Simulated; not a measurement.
## From HSE06 to G0W0: SnF4 (I4/mmm)

Aim: the quasiparticle gap of SnF4 (I4/mmm), starting from HSE06.

Calculated with the unnamed code; HSE06, then G0W0 on it, plane waves, PAW.

## Step 1: The starting structure

It takes space group I4/mmm (No. 139, tetragonal). Conventional cell: a = 4.050 Å, b = 4.050 Å, c = 7.930 Å, α = 90.00°, β = 90.00°, γ = 90.00°. Sn has 6 F at 1.88 to 2.02 Å nearest. Nearest to F lie 1 Sn at 1.88 Å. Nearest to F lie 2 Sn at 2.02 Å. Farther neighbours and most contacts between anions are not listed.

The cell and positions come from the Crystallography Open Database and are kept as given unless a step says otherwise. The default PAW set here is soft_2. Its files were made with PBE.

## Step 2: HSE06 levels on the mesh and at listed points

HSE06 mixes in a quarter of exact exchange at short range.

This step: DFT, HSE06, plane waves, PAW.

The input, input.yaml:

```yaml
crystal:
  lattice:
    - [-2.025, 2.025, 3.965]
    - [2.025, -2.025, 3.965]
    - [2.025, 2.025, -3.965]
  atoms:
    - { symbol: Sn, position: [0.0, 0.0, 0.0] }
    - { symbol: F, position: [0.237, 0.237, 0.0] }
    - { symbol: F, position: [0.763, 0.763, 0.0] }
    - { symbol: F, position: [0.5, 0.0, 0.5] }
    - { symbol: F, position: [0.0, 0.5, 0.5] }
kpoints:
  mp_grid: { grid: [6, 6, 6] }
  band_path:
    path:
      - [0.0, 0.0, 0.0]
      - [0.0, 0.0, 0.5]
      - [0.25, 0.25, 0.25]
      - [0.0, 0.5, 0.0]
      - [0.5, 0.5, -0.5]
      - [0.3152084205, 0.6847915795, -0.3152084205]
      - [-0.3152084205, 0.3152084205, 0.3152084205]
      - [-0.1304168409, 0.1304168409, 0.5]
    npoints: 1
hamiltonian:
  xc: hse06
scf:
  occupations: { method: fixed }
  n_extra_bands: 5
output:
  forces: true
  stress: true
  eigenvalues: true
  write_density: true
  write_potential: true
  elf: true
  volumetric_format: npy
```

Command:

```bash
> dft run input.yaml --threads 3 --pin off --max-ram 64512MiB --backend cuda --events-out ev --progress --plain --runs-dir out --devices 1 --max-vram 24GiB  # rebuilt from the run's record
```

Numbers of over 12 decimals in the logs are rounded to 6 here.

The log of the run:

```text
Warning: output.stress: scf.convergence.dr2_threshold = 1e-7 eV (the SCF's general default) is looser than the 5e-10 eV advised for a printed stress (1e-10 eV for each atom of the cell: 5). What an SCF threshold leaves in a stress goes as its square root, and in the free energy as the threshold itself, and one threshold admits the most on a small cell: [figures from the program's tests cut] Set scf.convergence.dr2_threshold to 5e-10 eV or tighter. The threshold is an SCF's pass mark: one that does not reach it within its budget of iterations ends unconverged, or closes short of it on a stop that the run arms, and scf.convergence.dr2_threshold's page says what that costs each kind of run
Warning: output.stress: scf.exx.energy_threshold = 1e-6 eV is looser than the 5e-8 eV advised for a stress under a hybrid functional (1e-8 eV for each atom of the cell: 5). Every SCF of the exchange loop can meet its threshold on dr2 while the loop round them stops early: no threshold on dr2 bounds what that leaves in the stress. Set scf.exx.energy_threshold to 5e-8 eV or tighter. The threshold is the loop's pass mark: a loop that does not reach it within its budget of cycles ends unconverged, and scf.exx.energy_threshold's page has the law
scf.n_extra_bands = 5 over 21 filled bands (N_el = 42.0): the run solves 26 bands
GPUs: using 1 of 1 available (devices: 1).
Engine: dft, x86_64-unknown-linux-gnu
Pseudopotentials: kind: paw
Pseudopotential: Sn, paw, valence charge 14, recommended cutoff 420 eV (normal), Sn.paw
Pseudopotential: F, paw, valence charge 7, recommended cutoff 420 eV (normal), F.paw
Functional definition: HSE06
  parameter a = 0.25
  parameter omega = 0.11/bohr
  exchange = pbe_x - a*pbe_x_sr(omega) + a*exact_x_sr(omega)
  correlation = pbe_c
davidson cushion auto → on  (no smearing: the cushion is to keep the highest requested band from converging to the state above it; pin scf.eigensolver.cushion to override)
device memory: the entry about to start is reckoned to put 1.0 GiB on a device that reports 75.0 GiB free (of which the cap on the GPU budget leaves the run 24.0 GiB)
GPU FFT provider: cuFFT
GPU libraries: cuBLAS 13.8.2, cuFFT 12.4.0, cuSOLVER 12.3.4
Crystal: 5 atoms, lattice volume = 65.036 Å³
Basis set: ecut = 420 eV, 1273 PW (Γ), exchange–correlation on 72×72×72 points (8 copies of the dense FFT grid, shifted against one another)
Bands: 26, of which v1, the nominal top of the filled ones, is band 21 counted from 1 (20 counted from 0)
Symmetry: 16 space group operations
Space group: I4/mmm (ITA 139), of the structure as read, at distance tolerance 4.0e-5 Å
k-points: 30 of 216
Non-local potential: Sn, projectors of the file, l = 0: 2, l = 1: 2, l = 2: 2, l = 3: 2
Non-local potential: F, projectors of the file, l = 0: 2, l = 1: 2, l = 2: 1
PAW form: soft (Blöchl's): semilocal exchange-correlation on the pseudo side does not see the compensation charge
PAW frozen core: Sn, regenerated for the run's functional, and the local potential with it (the file was generated under x = pbe(κ = 0.804, μ = 0.219515), c = pbe(β = 0.066725))
PAW frozen core: F, regenerated for the run's functional, and the local potential with it (the file was generated under x = pbe(κ = 0.804, μ = 0.219515), c = pbe(β = 0.066725))
PAW one-centre angular grid: Sn, 590 points (default); XC on 64 Gauss nodes
PAW one-centre angular grid: F, 110 points (default); XC on 64 Gauss nodes
Initial density: superposition of atomic densities (neutral atoms: chi_scale 0, normalization atom), corrected by the library's trained network
Initial wavefunctions: pseudopotential atomic-orbital guess
GPU buffer pool allocated for 46656 grid points (all kernels)
GPU transforms: local potential and band sums: pruned to the plane-wave sphere, on 36×36×36
Functional: x = pbe(κ = 0.804, μ = 0.219515), c = pbe(β = 0.066725), warm-up for x = pbe(κ = 0.804, μ = 0.219515) + 0.25 (exact − pbe) at short range (hse, ω = 0.207870 Å⁻¹), c = pbe(β = 0.066725); HSE06 as pw.x's `hse` composes it (authors' and Libxc's form: `xc: wpbeh`)
SCF iter   1: F=—  HF=-9258.214502 eV  |F-HF|=—  |Δ(HF+E_count)|=         —  Δρ=2.09e-3  dr2=2.72e-3  ethr=1.77e-3  ⟨swp⟩=9.3  Hψ=3619  notcnv=0
preconditioner: auto → none  [insulator: Δε(μ)=3.592 eV  Ē_g=20.624 eV  n_scr=14 (ndim 8)  ℏωp=29.8 eV  f_vac=0.107]
SCF iter   2: F=—  HF=-9258.218391 eV  |F-HF|=—  |Δ(HF+E_count)|=   3.89e-3  Δρ=2.08e-3  dr2=1.32e-3  ethr=6.48e-6  ⟨swp⟩=5.4  Hψ=3189  notcnv=0  defer=2
iter 3 solved again at ethr=3.06e-7 eV; its pass at ethr=3.15e-6 eV (dr2=1.29e-4 eV) is discarded
SCF iter   3: F=-9258.218297 eV  HF=-9258.218234 eV  |F-HF|=6.27e-5  |Δ(HF+E_count)|=   1.57e-4  Δρ=6.35e-4  dr2=1.30e-4  ethr=3.06e-7  ⟨swp⟩=2.9  Hψ=3788  notcnv=0
SCF 1 stopped early in 3 iterations: F = -9258.218297 eV  dr2 = 1.30e-4
  greatest PAW one-centre occupation: 0.996 electrons in one spin orbital (limit 2), on the Sn atom at site 0 (counted from 0), in its partial waves of l = 2
device memory: the entry about to start is reckoned to put 1.5 GiB (of the 1.6 GiB reckoned in all, the device holds 0.1 GiB already) on a device that reports 74.3 GiB free (of which the cap on the GPU budget leaves the run 23.9 GiB)
GPU FFT provider: cuFFT
GPU libraries: cuBLAS 13.8.2, cuFFT 12.4.0, cuSOLVER 12.3.4
Initial density: handed on by an earlier stage of this run
Initial wavefunctions: those handed on with the density
GPU buffer pool allocated for 46656 grid points (all kernels)
GPU transforms: local potential and band sums: pruned to the plane-wave sphere, on 36×36×36
Functional: x = pbe(κ = 0.804, μ = 0.219515) + 0.25 (exact − pbe) at short range (hse, ω = 0.207870 Å⁻¹), c = pbe(β = 0.066725); HSE06 as pw.x's `hse` composes it (authors' and Libxc's form: `xc: wpbeh`)
Exchange kernel: α = 0.2500, screened, ω = 0.2079 Å⁻¹, Wigner–Seitz truncation, v(0) = 1046.8404 eV·Å³, q-mesh 6×6×6, nearest image of the exchange supercell L = 24.30 Å, pair-density grid 20×20×20, without the augmentation charges, whose exchange is taken in its separable form by FFT convolution over the k-point mesh (sized by the pseudopotential files, 27×27×24 at the most), smooth part of the exact exchange by density-matrix convolution in up to 4.87 GiB of GPU memory as planned if the GPU has room (build and FFT work areas not counted)
Frozen-core exchange: fock
SCF iter   1: F=—  HF=-9261.730285 eV  |F-HF|=—  |Δ(HF+E_count)|=         —  Δρ=1.10e-2  dr2=7.66e-2  ethr=3.08e-6  ⟨swp⟩=7.3  Hψ=3906  notcnv=0
preconditioner: auto → none  [insulator: Δε(μ)=5.920 eV  Ē_g=23.640 eV  n_scr=14 (ndim 8)  ℏωp=29.8 eV  f_vac=0.111]
SCF iter   2: F=—  HF=-9261.709717 eV  |F-HF|=—  |Δ(HF+E_count)|=   2.06e-2  Δρ=6.90e-3  dr2=1.11e-2  ethr=3.08e-6  ⟨swp⟩=4.9  Hψ=3173  notcnv=0
SCF iter   3: F=—  HF=-9261.723182 eV  |F-HF|=—  |Δ(HF+E_count)|=   1.35e-2  Δρ=3.08e-3  dr2=3.94e-3  ethr=3.08e-6  ⟨swp⟩=4.0  Hψ=2692  notcnv=0
SCF iter   4: F=—  HF=-9261.722026 eV  |F-HF|=—  |Δ(HF+E_count)|=   1.16e-3  Δρ=9.13e-4  dr2=3.83e-4  ethr=3.08e-6  ⟨swp⟩=3.1  Hψ=1890  notcnv=0
SCF iter   5: F=—  HF=-9261.722455 eV  |F-HF|=—  |Δ(HF+E_count)|=   4.29e-4  Δρ=6.82e-4  dr2=2.16e-4  ethr=6.97e-7  ⟨swp⟩=3.3  Hψ=1995  notcnv=0  defer=1
SCF iter   6: F=—  HF=-9261.722397 eV  |F-HF|=—  |Δ(HF+E_count)|=   5.83e-5  Δρ=1.86e-4  dr2=1.59e-5  ethr=4.78e-7  ⟨swp⟩=3.1  Hψ=2108  notcnv=0
SCF iter   7: F=-9261.722392 eV  HF=-9261.722392 eV  |F-HF|=2.04e-8  |Δ(HF+E_count)|=   4.85e-6  Δρ=3.07e-5  dr2=3.78e-7  ethr=3.75e-8  ⟨swp⟩=3.1  Hψ=2025  notcnv=0
SCF 2 stopped early in 7 iterations: F = -9261.722392 eV  dr2 = 3.78e-7
  Residual-converged pass: ⟨swp⟩=4.0  Hψ=2535  notcnv=0  max |occ|·‖R‖ = 6.4e-6 eV (tolerance 6.7e-6 eV)  dr2=3.98e-7  dr2_onsite=9.42e-8  max |Δocc| = 0.0e0
hybrid outer 1: dexx = +1.785e-2 eV, tail = 6.80e-5 eV
GPU FFT provider: cuFFT
GPU libraries: cuBLAS 13.8.2, cuFFT 12.4.0, cuSOLVER 12.3.4
GPU buffer pool allocated for 46656 grid points (all kernels)
GPU transforms: local potential and band sums: pruned to the plane-wave sphere, on 36×36×36
Exchange kernel: α = 0.2500, screened, ω = 0.2079 Å⁻¹, Wigner–Seitz truncation, v(0) = 1046.8404 eV·Å³, q-mesh 6×6×6, nearest image of the exchange supercell L = 24.30 Å, pair-density grid 20×20×20, without the augmentation charges, whose exchange is taken in its separable form by FFT convolution over the k-point mesh (sized by the pseudopotential files, 27×27×24 at the most), smooth part of the exact exchange by density-matrix convolution in up to 4.87 GiB of GPU memory as planned if the GPU has room (build and FFT work areas not counted)
Frozen-core exchange: fock
SCF iter   1: F=—  HF=-9261.722465 eV  |F-HF|=—  |Δ(HF+E_count)|=         —  Δρ=4.92e-5  dr2=1.15e-6  ethr=8.10e-7  ⟨swp⟩=4.0  Hψ=1900  notcnv=0
preconditioner: auto → none  [insulator: Δε(μ)=5.765 eV  Ē_g=23.616 eV  n_scr=14 (ndim 8)  ℏωp=29.8 eV  f_vac=0.130]
SCF iter   2: F=—  HF=-9261.722465 eV  |F-HF|=—  |Δ(HF+E_count)|=   4.38e-7  Δρ=2.28e-5  dr2=2.00e-7  ethr=2.05e-9  ⟨swp⟩=4.6  Hψ=3104  notcnv=0
SCF iter   3: F=—  HF=-9261.722465 eV  |F-HF|=—  |Δ(HF+E_count)|=   3.92e-7  Δρ=1.02e-5  dr2=2.13e-8  ethr=3.84e-10  ⟨swp⟩=5.0  Hψ=2603  notcnv=0
SCF iter   4: F=—  HF=-9261.722465 eV  |F-HF|=—  |Δ(HF+E_count)|=   6.64e-9  Δρ=4.39e-6  dr2=7.04e-9  ethr=4.62e-11  ⟨swp⟩=3.9  Hψ=2014  notcnv=0
SCF iter   5: F=-9261.722465 eV  HF=-9261.722465 eV  |F-HF|=2.04e-10  |Δ(HF+E_count)|=   1.81e-9  Δρ=9.13e-7  dr2=9.92e-10  ethr=1.23e-11  ⟨swp⟩=3.1  Hψ=2307  notcnv=0
SCF 3 converged in 5 iterations: F = -9261.722465 eV  dr2 = 9.92e-10
  Residual-converged pass: ⟨swp⟩=3.0  Hψ=1909  notcnv=0  max |occ|·‖R‖ = 6.9e-7 eV (tolerance 7.0e-7 eV)  dr2=9.92e-10  dr2_onsite=2.29e-11  max |Δocc| = 0.0e0
hybrid outer 2: dexx = +4.958e-7 eV, tail = 1.43e-8 eV, Δε = 5.41e-3 eV (about 1.31e-4 eV left of the loop's levels), ΔF = 2.58e-2 eV/Å (tail 2.92e-3)
GPU FFT provider: cuFFT
GPU libraries: cuBLAS 13.8.2, cuFFT 12.4.0, cuSOLVER 12.3.4
GPU buffer pool allocated for 46656 grid points (all kernels)
GPU transforms: local potential and band sums: pruned to the plane-wave sphere, on 36×36×36
Exchange kernel: α = 0.2500, screened, ω = 0.2079 Å⁻¹, Wigner–Seitz truncation, v(0) = 1046.8404 eV·Å³, q-mesh 6×6×6, nearest image of the exchange supercell L = 24.30 Å, pair-density grid 20×20×20, without the augmentation charges, whose exchange is taken in its separable form by FFT convolution over the k-point mesh (sized by the pseudopotential files, 27×27×24 at the most), smooth part of the exact exchange by density-matrix convolution in up to 4.87 GiB of GPU memory as planned if the GPU has room (build and FFT work areas not counted)
Frozen-core exchange: fock
SCF iter   1: F=—  HF=-9261.722465 eV  |F-HF|=—  |Δ(HF+E_count)|=         —  Δρ=1.31e-6  dr2=2.96e-10  ethr=1.70e-10  ⟨swp⟩=4.3  Hψ=2049  notcnv=0
preconditioner: auto → none  [insulator: Δε(μ)=5.764 eV  Ē_g=23.615 eV  n_scr=14 (ndim 8)  ℏωp=29.8 eV  f_vac=0.130]
SCF iter   2: F=-9261.722465 eV  HF=-9261.722465 eV  |F-HF|=5.28e-11  |Δ(HF+E_count)|=  2.18e-11  Δρ=5.53e-7  dr2=7.29e-11  ethr=1.00e-12  ⟨swp⟩=4.2  Hψ=2543  notcnv=0
SCF 4 converged in 2 iterations: F = -9261.722465 eV  dr2 = 7.29e-11
  Residual-converged pass: ⟨swp⟩=2.5  Hψ=1607  notcnv=0  max |occ|·‖R‖ = 3.5e-7 eV (tolerance 3.5e-7 eV)  dr2=7.25e-11  dr2_onsite=4.05e-11  max |Δocc| = 0.0e0
hybrid outer 3: dexx = +1.978e-10 eV, tail = 2.32e-10 eV, Δε = 4.78e-5 eV (about 8.49e-6 eV left of the loop's levels), ΔF = 1.74e-4 eV/Å (tail 1.49e-4)
device memory: the entry about to start is reckoned to put 0.5 GiB on a device that reports 68.1 GiB free (of which the cap on the GPU budget leaves the run 24.0 GiB)
NSCF: frozen V_eff on 8 k-points
hybrid SCF converged: 3 outer / 14 inner (+3 warm-up), last move |dexx| = 1.98e-10 eV, tail = 2.32e-10 eV
Stability not checked: this state was not tested for a lower state beside it, because the functional holds exact exchange (a hybrid, or Hartree-Fock), whose exchange loop this test does not read (fock_operator; see scf.lower_state_search)
Free energy (F): -9261.722465 eV
Frozen-core exchange: fock
Harris-Foulkes:  -9261.722465 eV  (|F-HF|=5.28e-11)
Internal energy: -9261.722465 eV  (E = F + TS)
E sigma→0 (E₀):  -9261.722465 eV
Fermi energy:    0.968101 eV
--- Per-component energies (eV) ---
  E_band       = -392.787445
  E_kinetic    = 1021.787360
  E_local      = -3446.310991  (includes V_loc(G=0)·N_el)
  E_nonlocal   = 259.377515
  E_hartree    = 1508.084464
  E_xc         = -551.249505
  E_vxc        = -396.455223  (∫ρ·V_xc dr)
  E_exx        = -143.612293  (= α·E_x^exact, valence–valence)
  E_paw        = -4960.703536  (= ΣΔE_a)
  E_vpaw       = -560.138411  (= ΣTr[D̂ρ^β])
  E_aug_tail   = 0.008297  (compensation charges beyond the density's cutoff)
  E_ewald      = -2949.241856
  E_core_change = 0.138081  (= ΣΔE_core)
  E_smearing   = -0.000000  (= −TS)
  E_closure    = -0.000000  (closes the sum)
  Σ components = -9261.722465   (vs F -9261.722465, Δ=0.00e0)
--- Forces (eV/Å), atoms counted from 1 ---
  atom   1  Sn     0.00000000     0.00000000     0.00000000
  atom   2  F      0.00000000     0.00000000    -0.00459124
  atom   3  F      0.00000000     0.00000000     0.00459124
  atom   4  F      0.00000000     0.00000000     0.00000000
  atom   5  F      0.00000000     0.00000000     0.00000000
  max |Σ_I F_I| component: 2.22e-27 eV/Å
--- Stress (GPa, compression-positive) ---
        3.178723      -0.000000       0.000000
       -0.000000       3.178723      -0.000000
        0.000000       0.000000       1.606523
  P = ⅓ Tr σ = 2.6547 GPa (26.547 kbar)
--- Band table (eV; the first three rows and the last of 30) ---
  k-point 0: bands = [... 17 lower, -0.2924, -0.1884, 0.7345, 0.7345, 6.7323, 15.1188, 16.4975, 16.4975, ... 1 higher]
  k-point 1: bands = [... 17 lower, -0.0734, 0.0032, 0.2987, 0.7413, 7.6082, 15.3249, 15.3975, 16.4981, ... 1 higher]
  k-point 2: bands = [... 17 lower, 0.0246, 0.1955, 0.6294, 0.7280, 9.6641, 13.3289, 14.4836, 15.5027, ... 1 higher]
  k-point 29: bands = [... 17 lower, -0.1190, -0.1190, 0.8042, 0.8042, 8.0152, 13.9195, 15.9167, 17.0694, ... 1 higher]
```

Run time: 32 s. Hardware: 1 × NVIDIA H100 80GB HBM3 (shared by 3 runs) with 3 threads of AMD EPYC 7R13 (Zen 3), shared host; peak memory 3 GiB.

Numbers from this step:

| Quantity | Value |
| --- | --- |
| gap | 5.764 eV |
| valence top at | X |
| conduction bottom at | Γ |
| least direct gap | 5.998 eV |
| exact-exchange fraction | 0.25 |

Over mesh and listed points the gap is 5.764 eV, from k = (0.000, 0.000, 0.500) to k = Γ. The least direct gap found is 5.998 eV, at k = Γ. The program's warnings for this run: stress exchange threshold loose; stress scf threshold loose.

Valence density in the ac plane of the conventional cell at fractional y = 0.000, with atoms of Sn and F within 0.2 Å of it. It is the smooth field of the valence electrons, not physical close to the nuclei.

Ten even steps from '_' (0 e/Å³) to '@' (15 e/Å³), each cell a mean:
```
##==..____..==**--..____::**
::..________....__________::
____________________________
..________________________..
==::____________________..--
%%==..__________________::**
==::____________________..--
____________________________
____________________________
____________________________
__________..::--::__________
__________::**%%==..________
__________..==**--__________
____________....____________
____________________________
____________________________
::..______________________..
##--..__________________..++
##==..__________________::++
::..______________________::
____________________________
..__________________________
==::..____..::--::______..--
@@++..____::**%%==..____--##
```
Columns run along a (4.0 Å), rows up along c (7.9 Å), edges of the conventional cell, whose origin can differ from the input's. Atoms in or near the plane, at fractional coordinates: Sn at (0.00, 0.00), F at (0.00, 0.24), F at (0.00, 0.76), F at (0.50, 0.50), F at (0.50, 0.00).

ELF in the ac plane of the conventional cell at fractional y = 0.000, with atoms of Sn and F within 0.2 Å of it. It is the smooth field of the valence electrons, not physical close to the nuclei.

Ten even steps from '0' (0.00) to '9' (0.81), each cell a mean:
```
00115987983110
11213899962111
32211367520123
87620012101477
79951000003798
69972000004898
99961000003899
98620000000479
54200244310024
00003789862000
00037999995100
00048986997200
00048998996200
00016899974000
21001477631012
76410012100257
99840000002699
79972000004898
68972000004898
88741000002688
55310244310245
12112689841121
00114899972110
00115976883100
```
Columns run along a (4.0 Å), rows up along c (7.9 Å), edges of the conventional cell, whose origin can differ from the input's. Atoms in or near the plane, at fractional coordinates: Sn at (0.00, 0.00), F at (0.00, 0.24), F at (0.00, 0.76), F at (0.50, 0.50), F at (0.50, 0.00).

(Part 1 of 2 ends here.)

[Paths, hosts, dates, memory and timing lines, banners, echoed tables and standing remarks are left out of the program output.]

[Logs are printed without paths, hosts, clocks, repeated set-up lines and the standing remarks that a program may print on its own settings, such as how far it seeks lower states.]

[Runs of the session that timed out or met a known fault of the program may be left out.]

[Cells called generated may have been cut or substituted from an entry of the Crystallography Open Database or the Materials Project.]

[Hosts, paths, dates, database ids (printed as entryN), source tags and the programs' standing remarks are cut or masked in the printed files.]

[Where an RPA ε∞ is given, it is that of the G0W0 mesh and is not shown converged in it. Names of k-points follow the symmetry that the program found, which can be lower than the space group named. Band edges on a path are those of the sampled points; other points can move an edge, and change direct to indirect where valleys lie close.]

[Hybrid gaps are those of their k-mesh and are not shown converged in it.]
